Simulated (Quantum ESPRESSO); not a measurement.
# K (Im-3m): from the cell to the phonon bands, part 2 of 3

How does K (Im-3m) vibrate, and is this structure a minimum?

Quantum ESPRESSO 7.5; DFT PBEsol, scalar-relativistic, plane waves, PseudoDojo norm-conserving pseudopotentials.

So far. Step 3 (Relaxation): Little changed from the start: no atom moved by 0.005 Å and no cell edge by 0.1 %. Step 4 (Self-consistent run for the response): The cell stands at -0.023 GPa, close enough for phonons. The relaxed cell has a = 5.225 Å (conventional setting).

The database entry behind the starting cell lists a temperature near 5 K, so it need not match the best structure at ambient conditions.

## (7) Phonons on a q mesh

Linear response treats each wavevector in the unit cell, with no supercell; the 4×4×4 mesh fixes the range of the force constants to be had. The change of the potential is kept for the electron-phonon matrix elements.

The input, ph.in:

```
phonons
&inputph
   prefix = 'x'
   outdir = './tmp'
   fildyn = 'x.dyn'
   tr2_ph = 1.0d-18
   alpha_mix(1) = 0.4
   nmix_ph = 8
   ldisp = .true.
   nq1 = 4
   nq2 = 4
   nq3 = 4
   electron_phonon = 'interpolated'
   fildvscf = 'dvscf'
   el_ph_sigma = 0.005
   el_ph_nsigma = 10
/
```

Launch:

```sh
$ OMP_NUM_THREADS=1 mpirun -n 4 ph.x -nk 4 -in ph.in > ph.out
```

Numbers of over 12 decimals in the logs are rounded to 6 here.

The log of the run:

```text
[banners, grids, parts of the stress and lines that vanish by symmetry left out]
[banner, memory and clock lines left out]
Program PHONON v.7.5

     ./tmp/x.save/

     IMPORTANT: XC functional enforced from input :
     Exchange-correlation= PBESOL
                           (   1   4  10   8   0   0   0)
     Any further DFT definition will be discarded
     Please, verify this is what you really want

     G-vector sticks info

     Reading collected, re-writing distributed wavefunctions in ./tmp/

     Dynamical matrices for ( 4, 4, 4)  uniform grid of q-points
     (   8 q-points):
       N         xq(1)         xq(2)         xq(3)
       1   0.000000000   0.000000000   0.000000000
       2   0.216506351   0.216506351   0.000000000
[...]
Number and degeneracy of irreps per q-point
       N         xq(1)         xq(2)         xq(3)   N irreps
       1   0.000000000   0.000000000   0.000000000       1
        3
       2   0.216506351   0.216506351   0.000000000       3
     No degeneracy
[...]
No degeneracy
[...]
No degeneracy
[...]
3
[...]
1   2
       7  -0.866025404  -0.216506351  -0.216506351       3
     No degeneracy
       8  -0.866025404  -0.866025404  -0.866025404       1
        3

     Saving dvscf to file. Distribute only q points, not irreducible representations.

     Calculation of q =    0.0000000   0.0000000   0.0000000

     phonons

     bravais-lattice index     =            0
     lattice parameter (alat)  =       8.5510  a.u.
     unit-cell volume          =     481.3107 (a.u.)^3
     number of atoms/cell      =            1
     number of atomic types    =            1
     kinetic-energy cut-off    =      74.0000  Ry
     charge density cut-off    =     296.0000  Ry
     convergence threshold     =      1.0E-18
     beta                      =       0.4000
     number of iterations used =            8
     Exchange-correlation= PBESOL
                           (   1   4  10   8   0   0   0)

     celldm(1)=    8.55098  celldm(2)=    0.00000  celldm(3)=    0.00000
     celldm(4)=    0.00000  celldm(5)=    0.00000  celldm(6)=    0.00000

     crystal axes: (cart. coord. in units of alat)
               a(1) = ( -0.5774  0.5774  0.5774 )
               a(2) = (  0.5774 -0.5774  0.5774 )
               a(3) = (  0.5774  0.5774 -0.5774 )

     reciprocal axes: (cart. coord. in units 2 pi/alat)
               b(1) = ( -0.0000  0.8660  0.8660 )
               b(2) = (  0.8660 -0.0000  0.8660 )
               b(3) = (  0.8660  0.8660  0.0000 )

     Atoms inside the unit cell:

     Cartesian axes

     site n.  atom      mass           positions (alat units)
        1  K      39.0983   tau(    1) = (    0.00000    0.00000    0.00000  )

     Computing dynamical matrix for
                    q = (   0.0000000   0.0000000   0.0000000 )

     49 Sym.Ops. (with q -> -q+G )

     G cutoff =  548.2310  (  41379 G-vectors)     FFT grid: ( 48, 48, 48)

     number of k points=    72  Marzari-Vanderbilt smearing, width (Ry)=  0.0200

     PseudoPot. # 1 for K  read from file:
     ./pseudo/K.upf
     Pseudo is Norm-conserving + core correction, Zval =  9.0

     Mode symmetry, O_h (m-3m)  point group:

     Atomic displacements:
     There are    1 irreducible representations

     Representation     1      3 modes -  To be done

     Alpha used in Ewald sum =   2.8000

     Representation #   1 modes #   1   2   3

     Self-consistent Calculation
      iter #   1   av.it.:   6.6
      thresh= 1.000E-02 alpha_mix =  0.400 |ddv_scf|^2 =  3.542E-07
      iter #   2   av.it.:  10.4
      thresh= 5.952E-05 alpha_mix =  0.400 |ddv_scf|^2 =  1.914E-08
[...]
End of self-consistent calculation

     Convergence has been achieved

     Number of q in the star =    1
     List of q in the star:
[...]
Diagonalizing the dynamical matrix

     q = (    0.000000000   0.000000000   0.000000000 )

 **************************************************************************
     freq (    1) =      -0.451222 [THz] =     -15.051132 [cm-1]
     freq (    2) =      -0.451222 [THz] =     -15.051132 [cm-1]
     freq (    3) =      -0.451222 [THz] =     -15.051132 [cm-1]
 **************************************************************************

     Mode symmetry, O_h (m-3m)  point group:

     freq (   1-   3) =        -15.1  [cm-1]   --> T_1u G_15  G_4- I
     Electron-phonon interaction  ...

     [... narrower broadenings left out ...]
     Gaussian Broadening:   0.020 Ry, ngauss=   0
     DOS =  5.232414 states/spin/Ry/Unit Cell at Ef=  1.879732 eV
     lambda(    1)=  0.0000   gamma=    0.00 GHz
     lambda(    2)=  0.0000   gamma=    0.00 GHz
     lambda(    3)=  0.0000   gamma=    0.00 GHz
     [... wider broadenings left out ...]

     Number of q in the star =    1
     List of q in the star:
[...]
Calculation of q =    0.2165064   0.2165064   0.0000000
     [... set-up and bands at k+q left out ...]

     Mode symmetry, C_2v (mm2)  point group:

     Atomic displacements:
     There are    3 irreducible representations

     Representation     1      1 modes -  To be done

[...]
Message from routine init_vloc:
     Interpolation table for Vloc re-allocated

     Alpha used in Ewald sum =   2.8000

     Representation #   1 mode #   1

     Self-consistent Calculation

[...]
[... iterations left out ...]
[...]
End of self-consistent calculation

     Convergence has been achieved

     Representation #   2 mode #   2

[...]
[... iterations left out ...]
[...]
Convergence has been achieved

[...]
Convergence has been achieved

[...]
Diagonalizing the dynamical matrix

     q = (    0.216506351   0.216506351   0.000000000 )

[...]
freq (    1) =      -0.266204 [THz] =      -8.879601 [cm-1]
     freq (    2) =       0.972553 [THz] =      32.440883 [cm-1]
     freq (    3) =       1.591910 [THz] =      53.100417 [cm-1]
[...]
Mode symmetry, C_2v (mm2)  point group:

     freq (   1-   1) =         -8.9  [cm-1]   --> B_1  D_3  S_3
     freq (   2-   2) =         32.4  [cm-1]   --> B_2  D_4  S_4
     freq (   3-   3) =         53.1  [cm-1]   --> A_1  D_1  S_1
     Electron-phonon interaction  ...

     [... narrower broadenings left out ...]
     Gaussian Broadening:   0.020 Ry, ngauss=   0
     DOS =  5.232414 states/spin/Ry/Unit Cell at Ef=  1.879732 eV
     lambda(    1)=  0.0000   gamma=    0.02 GHz
     lambda(    2)=  0.0051   gamma=    0.02 GHz
     lambda(    3)=  0.1396   gamma=    1.77 GHz
     [... wider broadenings left out ...]

[...]
[... set-up and bands at k+q left out ...]

     Mode symmetry, D_2h (mmm)  point group:

[...]
Convergence has been achieved

[...]
Convergence has been achieved

[...]
Convergence has been achieved

[...]
q = (   -0.433012702  -0.433012702   0.000000000 )

[...]
freq (    1) =       0.222102 [THz] =       7.408528 [cm-1]
     freq (    2) =       1.450330 [THz] =      48.377816 [cm-1]
     freq (    3) =       2.300732 [THz] =      76.744160 [cm-1]
[...]
Mode symmetry, D_2h (mmm)  point group:

     freq (   1-   1) =          7.4  [cm-1]   --> B_2u
     freq (   2-   2) =         48.4  [cm-1]   --> B_1u
     freq (   3-   3) =         76.7  [cm-1]   --> B_3u
[...]
lambda(    1)=  0.0000   gamma=    0.06 GHz
     lambda(    2)=  0.0049   gamma=    0.05 GHz
     lambda(    3)=  0.0891   gamma=    2.36 GHz
[...]
Mode symmetry, C_s (m)     point group:

[...]
Convergence has been achieved

[...]
Convergence has been achieved

[...]
Convergence has been achieved

[...]
q = (    0.433012702   0.216506351   0.216506351 )

[...]
freq (    1) =       0.809753 [THz] =      27.010457 [cm-1]
     freq (    2) =       1.606037 [THz] =      53.571640 [cm-1]
     freq (    3) =       2.111654 [THz] =      70.437193 [cm-1]
[...]
Mode symmetry, C_s (m)     point group:

     freq (   1-   1) =         27.0  [cm-1]   --> A'
     freq (   2-   2) =         53.6  [cm-1]   --> A''
     freq (   3-   3) =         70.4  [cm-1]   --> A'
[...]
lambda(    1)=  0.0306   gamma=    0.10 GHz
     lambda(    2)=  0.0290   gamma=    0.37 GHz
     lambda(    3)=  0.0773   gamma=    1.72 GHz
[...]
Mode symmetry, T_d (-43m)  point group:

[...]
Representation #   1 modes #   1   2   3

[...]
Convergence has been achieved

[...]
q = (    0.433012702   0.433012702   0.433012702 )

[...]
freq (    1) =       1.718688 [THz] =      57.329262 [cm-1]
     freq (    2) =       1.718688 [THz] =      57.329262 [cm-1]
     freq (    3) =       1.718688 [THz] =      57.329262 [cm-1]
[...]
Mode symmetry, T_d (-43m)  point group:

     freq (   1-   3) =         57.3  [cm-1]   --> T_2  G_15 P_4
[...]
lambda(    1)=  0.0505   gamma=    0.75 GHz
     lambda(    2)=  0.0507   gamma=    0.75 GHz
     lambda(    3)=  0.0499   gamma=    0.74 GHz
[...]
Mode symmetry, C_4v (4mm)  point group:

[...]
Convergence has been achieved

     Representation #   2 modes #   2   3

[...]
Convergence has been achieved

[...]
q = (    0.000000000   0.000000000   0.433012702 )

[...]
freq (    1) =       1.479182 [THz] =      49.340202 [cm-1]
     freq (    2) =       1.479182 [THz] =      49.340202 [cm-1]
     freq (    3) =       1.582211 [THz] =      52.776876 [cm-1]
[...]
Mode symmetry, C_4v (4mm)  point group:

     freq (   1-   2) =         49.3  [cm-1]   --> E    G_5 D_5
     freq (   3-   3) =         52.8  [cm-1]   --> A_1  G_1 D_1
[...]
lambda(    1)=  0.0102   gamma=    0.11 GHz
     lambda(    2)=  0.0103   gamma=    0.11 GHz
     lambda(    3)=  0.1376   gamma=    1.72 GHz
[...]
Calculation of q =   -0.8660254  -0.2165064  -0.2165064
     [... set-up and bands at k+q left out ...]

     Mode symmetry, C_2v (mm2)  point group:

     Atomic displacements:
     There are    3 irreducible representations

[...]
Representation     3      1 modes -  To be done

     Alpha used in Ewald sum =   2.8000

[...]
Convergence has been achieved

     Representation #   2 mode #   2

[...]
Convergence has been achieved

     Representation #   3 mode #   3

     Self-consistent Calculation

[...]
[... iterations left out ...]
[...]
End of self-consistent calculation

     Convergence has been achieved

[...]
Diagonalizing the dynamical matrix

     q = (   -0.866025404  -0.216506351  -0.216506351 )

[...]
freq (    1) =       1.468939 [THz] =      48.998523 [cm-1]
     freq (    2) =       1.852933 [THz] =      61.807176 [cm-1]
     freq (    3) =       2.232992 [THz] =      74.484582 [cm-1]
[...]
Mode symmetry, C_2v (mm2)  point group:

     freq (   1-   1) =         49.0  [cm-1]   --> A_1  D_1  S_1
     freq (   2-   2) =         61.8  [cm-1]   --> B_1  D_3  S_3
     freq (   3-   3) =         74.5  [cm-1]   --> B_2  D_4  S_4
     Electron-phonon interaction  ...

     [... narrower broadenings left out ...]
     Gaussian Broadening:   0.020 Ry, ngauss=   0
     DOS =  5.232414 states/spin/Ry/Unit Cell at Ef=  1.879732 eV
     lambda(    1)=  0.0292   gamma=    0.31 GHz
     lambda(    2)=  0.0093   gamma=    0.16 GHz
     lambda(    3)=  0.0508   gamma=    1.27 GHz
     [... wider broadenings left out ...]

[...]
Calculation of q =   -0.8660254  -0.8660254  -0.8660254
     [... set-up and bands at k+q left out ...]

     Mode symmetry, O_h (m-3m)  point group:

     Atomic displacements:
     There are    1 irreducible representations

     Representation     1      3 modes -  To be done

     Alpha used in Ewald sum =   2.8000

     Representation #   1 modes #   1   2   3

     Self-consistent Calculation

      iter #   1   av.it.:   6.8
      thresh= 1.000E-02 alpha_mix =  0.400 |ddv_scf|^2 =  8.310E-07

      [... iterations left out ...]
      iter #   9   av.it.:  11.3
      thresh= 3.314E-10 alpha_mix =  0.400 |ddv_scf|^2 =  1.227E-19

     End of self-consistent calculation

     Convergence has been achieved

     Number of q in the star =    1
     List of q in the star:
          1  -0.866025404  -0.866025404  -0.866025404

     Diagonalizing the dynamical matrix

     q = (   -0.866025404  -0.866025404  -0.866025404 )

 **************************************************************************
     freq (    1) =       2.182525 [THz] =      72.801211 [cm-1]
     freq (    2) =       2.182525 [THz] =      72.801211 [cm-1]
     freq (    3) =       2.182525 [THz] =      72.801211 [cm-1]
 **************************************************************************

     Mode symmetry, O_h (m-3m)  point group:

     freq (   1-   3) =         72.8  [cm-1]   --> T_1u G_15  G_4-
     Electron-phonon interaction  ...

     [... narrower broadenings left out ...]
     Gaussian Broadening:   0.020 Ry, ngauss=   0
     DOS =  5.232414 states/spin/Ry/Unit Cell at Ef=  1.879732 eV
     lambda(    1)=  0.0129   gamma=    0.31 GHz
     lambda(    2)=  0.0127   gamma=    0.30 GHz
     lambda(    3)=  0.0125   gamma=    0.30 GHz
     [... wider broadenings left out ...]

     Number of q in the star =    1
     List of q in the star:
          1  -0.866025404  -0.866025404  -0.866025404


[key lines of the parts left out:]
the Fermi energy is     1.8846 ev
```

Run time: 66 min. Hardware: 4 MPI ranks of Intel Xeon at 2.70GHz, shared host.

Numbers from this step:

* largest acoustic frequency at the zone centre before the sum rule: -15.05 cm⁻¹
* lowest mode on the q mesh (acoustic ones at the zone centre apart): -8.88 cm⁻¹

Frequencies (cm⁻¹) at each irreducible wavevector; negative means imaginary. Frequencies by wavevector:

```
  q (fractions)  star  mode 1  mode 2  mode 3
          0 0 0     1  -15.05  -15.05  -15.05
       0 0 0.25    12   -8.88   32.44    53.1
       0 0 -0.5     6    7.41   48.38   76.74
    0 0.25 0.25    24   27.01   53.57   70.44
 0.25 0.25 0.25     2   57.33   57.33   57.33
0.25 0.25 -0.25     6   49.34   49.34   52.78
 0.25 -0.5 -0.5    12      49   61.81   74.48
 -0.5 -0.5 -0.5     1    72.8    72.8    72.8
```

Couplings of single modes at a Gaussian broadening of 0.02 Ry, as ph.x prints them; it sets λ to zero for modes under 20 cm⁻¹. Mode couplings:

```
  q (fractions)  mode  frequency (cm⁻¹)       λ  linewidth γ (GHz)
       0 0 0.25     2             32.44  0.0051               0.02
       0 0 0.25     3              53.1  0.1396               1.77
       0 0 -0.5     1              7.41       0               0.06
       0 0 -0.5     2             48.38  0.0049               0.05
       0 0 -0.5     3             76.74  0.0891               2.36
    0 0.25 0.25     1             27.01  0.0306                0.1
    0 0.25 0.25     2             53.57   0.029               0.37
    0 0.25 0.25     3             70.44  0.0773               1.72
 0.25 0.25 0.25     1             57.33  0.0505               0.75
 0.25 0.25 0.25     2             57.33  0.0507               0.75
 0.25 0.25 0.25     3             57.33  0.0499               0.74
0.25 0.25 -0.25     1             49.34  0.0102               0.11
0.25 0.25 -0.25     2             49.34  0.0103               0.11
0.25 0.25 -0.25     3             52.78  0.1376               1.72
 0.25 -0.5 -0.5     1                49  0.0292               0.31
 0.25 -0.5 -0.5     2             61.81  0.0093               0.16
 0.25 -0.5 -0.5     3             74.48  0.0508               1.27
 -0.5 -0.5 -0.5     1              72.8  0.0129               0.31
 -0.5 -0.5 -0.5     2              72.8  0.0127                0.3
 -0.5 -0.5 -0.5     3              72.8  0.0125                0.3
```

The acoustic modes at Γ come out as far as 15.1 cm⁻¹ from zero, where they should vanish, a sizeable error of basis and grid or of the response kernel of this functional.

## (8) Fourier transform to real space

The dynamical matrices of the mesh are Fourier-transformed to force constants in real space.

The input, q2r.in:

```
&input
   fildyn = 'x.dyn'
   zasr = 'crystal'
   flfrc = 'x.fc'
   la2F = .true.
/
```

Launch:

```sh
$ q2r.x < q2r.in > q2r.out
```

The log of the run:

```text
[banners, grids, parts of the stress and lines that vanish by symmetry left out]
[banner, memory and clock lines left out]
Program Q2R v.7.5

  reading grid info from file x.dyn0

  reading force constants from file x.dyn1
  Dielectric Tensor not found
  nqs=            1
 q=   0.00000000  0.00000000  0.00000000
  reading force constants from file x.dyn2
  nqs=           12
 q=   0.21650635  0.21650635  0.00000000
[...]
reading force constants from file x.dyn7
  nqs=           12
[...]
q=  -0.21650635  0.21650635  0.86602540
  reading force constants from file x.dyn8
  nqs=            1
 q=  -0.86602540 -0.86602540 -0.86602540

      q-space grid ok, #points =   64

      fft-check success (sum of imaginary terms < 10^-12)

   Preparing gamma for a2F

 Broadening =      0.005
      q-space grid ok, #points =   64

      fft-check success (sum of imaginary terms < 10^-12)

 Broadening =      0.010
[...]
Broadening =      0.045
      q-space grid ok, #points =   64

      fft-check success (sum of imaginary terms < 10^-12)

 Broadening =      0.050
      q-space grid ok, #points =   64

      fft-check success (sum of imaginary terms < 10^-12)
```

Run time: 0.77 s. Hardware: 1 thread.

## (9) Dispersion

From the force constants any wavevector is cheap; points of the mesh come back as solved, but for the sum rule and, in polar crystals, the LO-TO term at Γ; the rest is interpolation.

The input, matdyn.in:

```
&input
   asr = 'crystal'
   flfrc = 'x.fc'
   flfrq = 'x.freq'
   flvec = 'x.modes'
   q_in_band_form = .true.
   q_in_cryst_coord = .true.
/
8
  0.0000000   0.0000000   0.0000000  12  ! GAMMA
  0.5000000  -0.5000000   0.5000000  12  ! H
 -0.0000000  -0.0000000   0.5000000  12  ! N
  0.0000000   0.0000000   0.0000000  12  ! GAMMA
  0.2500000   0.2500000   0.2500000  12  ! P
  0.5000000  -0.5000000   0.5000000   1  ! H
  0.2500000   0.2500000   0.2500000  12  ! P
 -0.0000000  -0.0000000   0.5000000   1  ! N
```

Launch:

```sh
$ matdyn.x -in matdyn.in > matdyn.out
```

The log of the run:

```text
[banner, memory and clock lines left out]
Program MATDYN v.7.5

 mass for atomic type   1 not given; uses mass from file x.fc
 Norm of the difference between old and new effective charges:    0.000000

 Norm of the difference between old and new force-constants:   0.000145139

     Message from routine matdyn:
     Z* not found in file x.fc, TO-LO splitting at q=0 will be absent!
     Message from routine matdyn:
     Z* not found in file x.fc, TO-LO splitting at q=0 will be absent!

Note: The following floating-point exceptions are signalling: IEEE_UNDERFLOW_FLAG
```

Elapsed: 0.68 s, on 1 thread.

Read from the output:

```yaml
lowest_frequency_on_the_path: -9.163 cm⁻¹
```

Matdyn.x, sum rule crystal. The phonon branches at the labelled points (cm⁻¹):

```
    point  branch 1  branch 2  branch 3
        Γ         0         0         0
  halfway        49        49        53
        H        73        73        73
  halfway        49        62        74
        N         7        48        77
  halfway        -9        32        53
        Γ         0         0         0
  halfway        28        28        61
        P        57        57        57
  halfway        37        69        69
        H        73        73        73
jump to P        57        57        57
  halfway        33        53        72
        N         7        48        77
```

The phonon branches as a text plot (rows in cm⁻¹):

```
     75 |              ********                               ***
     71 |          *****       *                      *****  *
     68 |         *    *                    ***     **   *  *
     64 |        *      *       *              *  **
     61 |        *       *                 *     *      *  *
     57 |       *       * *                     *          **
     53 |      *           *     *        *    *       *   * **
     50 |      *         *  **                *  *             **
     46 |     *               *   *      *   *        *     *
     43 |     *                **                 *
     39 |    *                                               *
     36 |                 *        *    *   *      * *
     32 |    *                   *                  *
     28 |   *                     *        *                  *
     25 |   *              *           *
     21 |  *                       *      *
     18 |  *                *       *    *                     *
     14 |
     10 | *                         **  *                       *
      7 | *                  **      * *
      3 |
      0 |*                     *      *
     -4 |                       *   **
     -7 |                        ***
         Γ           H       N        Γ         P        H|P    N
```

Lowest modes at the softest wavevector of the mesh; phase exp(i q.(R + tau)). Modes at q = (0.000, 0.000, 0.250) (negative means imaginary):

```
mode  frequency (cm⁻¹)
   1              -8.9
   2              32.4
   3              53.1
```

Displacements in mode 1 (-8.9 cm⁻¹), the largest set to 1, in the home cell:
```
K1   1.00 -1.00  0.00
```

Displacements in mode 3 (53.1 cm⁻¹), the largest set to 1, in the home cell:
```
K1  1.00 1.00 0.00
```

Force constants by pair (phonopy on the run's constants); pairs near half the supercell's span include their periodic images. Pair force constants, by row:

```
atom  neighbour  distance (Å)  third of the trace (eV/Å²)  along the pair's line (eV/Å²)
  K1     itself             0                       0.392                              –
  K1          K         4.525                     -0.0477                        -0.1548
  K1          K         5.225                     -0.0085                        -0.0198
  K1          K         7.389                      0.0028                         0.0064
```

Mode patterns, pair constants, displacements and means over the zone were worked out by phonopy from the force constants of q2r.x.

The path dips to 9i cm⁻¹.

[end of part 2 of 3]

[Host names and launcher messages were left out of these logs when they were recorded.]

[Logs are printed without paths, hosts, clocks, repeated set-up lines and the standing remarks that a program may print on its own settings, such as how far it seeks lower states.]

[Hosts, paths, dates, database ids (printed as entryN), source tags and the programs' standing remarks are cut or masked in the printed files.]
